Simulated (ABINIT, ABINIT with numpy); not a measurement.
# Zero-point renormalisation of the gap of SiC (scaled on purpose to 1.08 of the tabulated volume) by perturbation theory, part 2 of 2

How far do phonons shift the band edges of SiC (scaled on purpose to 1.08 of the tabulated volume), and how fast does the sum over wavevectors converge?

ABINIT 10.8.3; DFT PBE, scalar-relativistic, plane waves, PseudoDojo norm-conserving pseudopotentials.

So far. Step 7 (The electron–phonon self-energy, k-mesh 16×16×16, fine …): On the mass shell the zero-point shift moves by +20 meV from the mesh before. Step 9 (Self-energy, k-mesh 24×24×24, fine mesh 24×24×24): On the mass shell the zero-point shift moves by +3 meV from the mesh before.

## Step 10: Self-energy on 24×24×24, no Fröhlich term, k-mesh 24×24×24, fine mesh 24×24×24

File eph_q24-nofrohl.abi:

```
# electron-phonon self-energy
optdriver 7
eph_task 4
getddb_filepath "merged_DDB"
getdvdb_filepath "merged_DVDB"
getwfk_filepath "nscf24_14o_WFK"
getpot_filepath "gso_POT"
ddb_ngqpt 4 4 4
eph_ngqpt_fine 24 24 24
eph_stern 1
eph_intmeth 1
zcut 0.01 eV
tmesh 0.0 100.0 9
gw_qprange 0
symsigma 1
eph_frohl_ntheta 0
nfreqsp 241
freqspmax 2.4 eV
prtphdos 0
mixprec 1
boxcutmin 1.1
tolwfr 1.0d-14

# basis, mesh and filling
ecut 41.0
ngkpt 24 24 24
nshiftk 1
shiftk 0.0 0.0 0.0
istwfk *1
occopt 1
nband 14
nstep 100
diemac 9.0
prtebands 0
prtgsr 0

# cell and atoms
acell 3*1.0 Angstrom
rprim 
    -2.235622553 0.0 2.235622553
    0.0 2.235622553 2.235622553
    -2.235622553 2.235622553 0.0
ntypat 2
znucl 14 6
natom 2
typat 1 2
xred 
    0.0 0.0 0.0
    0.25 0.25 0.25
pp_dirpath "./pseudo"
pseudos "Si.upf, C.upf"
```

Started as:

```
OMP_NUM_THREADS=1 mpirun -n 5 abinit eph_q24-nofrohl.abi > eph_q24-nofrohl.log
```

Elapsed: 90 s, on 5 MPI ranks of Intel Xeon at 2.80GHz (Skylake/Cascade Lake), shared host; peak memory 0.27 GiB.

This step gave:

```yaml
zero_point_shift_linearised: -124 meV
zero_point_shift_on_the_mass_shell: -146 meV
valence_shift: 94 meV, on the mass shell, 0 K
conduction_shift: -52 meV, on the mass shell, 0 K
gap_shift_at_300_k: -172 meV
```

Bands 1 to 4 are filled; E_QP and Z are left blank where the level sits near a pole and the linearised equation fails. Self energy, by row:

```csv
T (K),k1,k2,k3,band,E_KS (eV),E_QP (eV),E_QP - E_KS (eV),Re Sigma(E_KS) (eV),Im Sigma(E_KS) (eV),Z,Fan-Migdal (eV),Debye-Waller (eV)
0,0,0,0,2,6.09,6.166,0.076,0.094,-0.002,0.806,-1.423,1.516
0,0,0,0,3,6.09,6.166,0.076,0.094,-0.002,0.806,-1.423,1.516
0,0,0,0,4,6.09,6.166,0.076,0.094,-0.002,0.806,-1.423,1.516
0,0,0,0,5,11.42,-,-,-0.072,-0.088,-,-0.359,0.288
300,0,0,0,2,6.09,6.179,0.089,0.11,-0.005,0.803,-1.96,2.071
300,0,0,0,3,6.09,6.179,0.089,0.11,-0.005,0.803,-1.96,2.071
300,0,0,0,4,6.09,6.179,0.089,0.11,-0.005,0.803,-1.96,2.071
300,0,0,0,5,11.42,-,-,-0.091,-0.116,-,-0.488,0.397
600,0,0,0,2,6.09,6.223,0.133,0.157,-0.017,0.843,-3.108,3.265
600,0,0,0,3,6.09,6.223,0.133,0.157,-0.017,0.843,-3.108,3.265
600,0,0,0,4,6.09,6.223,0.133,0.157,-0.017,0.843,-3.108,3.265
600,0,0,0,5,11.42,11.34,-0.083,-0.134,-0.192,0.619,-0.765,0.63
0,0.5,0.5,0,3,3.051,-,-,0.02,-0.081,-,-0.906,0.927
0,0.5,0.5,0,4,3.051,-,-,0.02,-0.081,-,-0.906,0.927
0,0.5,0.5,0,5,7.517,7.469,-0.048,-0.052,-0.001,0.923,-0.126,0.074
300,0.5,0.5,0,3,3.051,-,-,0.021,-0.098,-,-1.249,1.27
300,0.5,0.5,0,4,3.051,-,-,0.021,-0.098,-,-1.249,1.27
300,0.5,0.5,0,5,7.517,7.461,-0.056,-0.062,-0.002,0.904,-0.175,0.113
600,0.5,0.5,0,3,3.051,-,-,0.023,-0.146,-,-1.984,2.007
600,0.5,0.5,0,4,3.051,-,-,0.023,-0.146,-,-1.984,2.007
600,0.5,0.5,0,5,7.517,7.441,-0.076,-0.097,-0.007,0.784,-0.286,0.189
```

Non-adiabatic Allen-Heine-Cardona theory, fixed cell. The shift of the fundamental gap, on the mass shell by temperature:

```csv
temperature (K),"shift of the fundamental gap, on the mass shell (meV)"
0,-146
100,-147
200,-155
300,-172
400,-196
500,-224
600,-254
700,-287
800,-321
```

This run: without the analytic Froehlich term at the zone centre.

The two runs compared:

```
                                      quantity  this run  reference run on the same mesh  difference
      zero-point shift on the mass shell (meV)      -146                            -170          24
   valence shift (meV, on the mass shell, 0 K)        94                             106         -12
conduction shift (meV, on the mass shell, 0 K)       -52                             -64          12
                      gap shift at 300 K (meV)      -172                            -196          24
```

One result that differs is the conduction shift, -52 meV, on the mass shell, 0 K against -64 meV, on the mass shell, 0 K.

## Step 11: Convergence with the mesh

This step: DFT PBE, scalar-relativistic, plane waves, PseudoDojo norm-conserving pseudopotentials (ABINIT with numpy post-processing).

Hardware: a CPU of Intel Xeon at 2.80GHz (Skylake/Cascade Lake), shared host.

Fundamental gap on each mesh; potentials interpolated from the coarse mesh. Series, by row:

| mesh of the sum | Kohn-Sham gap (eV) | zero-point shift, linearised quasiparticle equation (meV) | zero-point shift on the mass shell (meV) | the same without the Froehlich term at the zone centre (meV) | shift at 300 K on the mass shell (meV) | CPU time with the phonons (s) |
| --- | --- | --- | --- | --- | --- | --- |
| 4x4x4 | 1.427 | -194 | -277 | -156 | -296 | 7953 |
| 8x8x8 | 1.427 | -170 | -193 | -126 | -217 | 8000 |
| 16x16x16 | 1.427 | -150 | -173 | -137 | -198 | 8304 |
| 24x24x24 | 1.427 | -144 | -170 | -146 | -196 | 8921 |

## Step 12: Results

| Property | Result |
| --- | --- |
| Kohn–Sham gap | 1.43 eV |
| zero-point shift of the gap, 4×4×4 wavevectors | -277 meV on the mass shell, -194 meV linearised |
| zero-point shift of the gap, 8×8×8 wavevectors | -193 meV on the mass shell, -170 meV linearised |
| zero-point shift of the gap, 16×16×16 wavevectors | -173 meV on the mass shell, -150 meV linearised |
| zero-point shift of the gap, 24×24×24 wavevectors | -170 meV on the mass shell, -144 meV linearised |
| shift at 300 K, densest mesh | -196 meV |

Zero-point motion shifts the gap of SiC (scaled on purpose to 1.08 of the tabulated volume) by -170 meV on the densest mesh, 12 % of the Kohn–Sham gap, and heating to 300 K adds -26 meV. The cell is of space group F-43m, at a pressure of -12 GPa at this level. On the densest mesh the valence top moves by +106 meV and the conduction bottom by -64 meV at 0 K. The last refinement of the mesh changed the shift by +3 meV, which is small against the shift. The Fröhlich pole makes the plain sum converge as a + b/N at large N. The last two meshes, N = 16 and 24, extrapolate to a = -164 meV, against -170 meV with the analytic term on the densest mesh; coarser meshes do not yet follow the law. Without the analytic Fröhlich term at the zone centre the densest mesh gives -146 meV against -170 meV with it. The difference is the size of the analytic term on this mesh. Thermal expansion and anharmonic terms are left out, and cutoffs and meshes are modest. On the mass shell means the self-energy taken at the Kohn–Sham level; linearised means that value times the weight Z.

[Launcher and loader lines and one remark on files are left out of these logs.]

[Logs are printed without paths, hosts, clocks, repeated set-up lines and the standing remarks that a program may print on its own settings, such as how far it seeks lower states.]

[Hosts, paths, dates, database ids (printed as entryN), source tags and the programs' standing remarks are cut or masked in the printed files.]
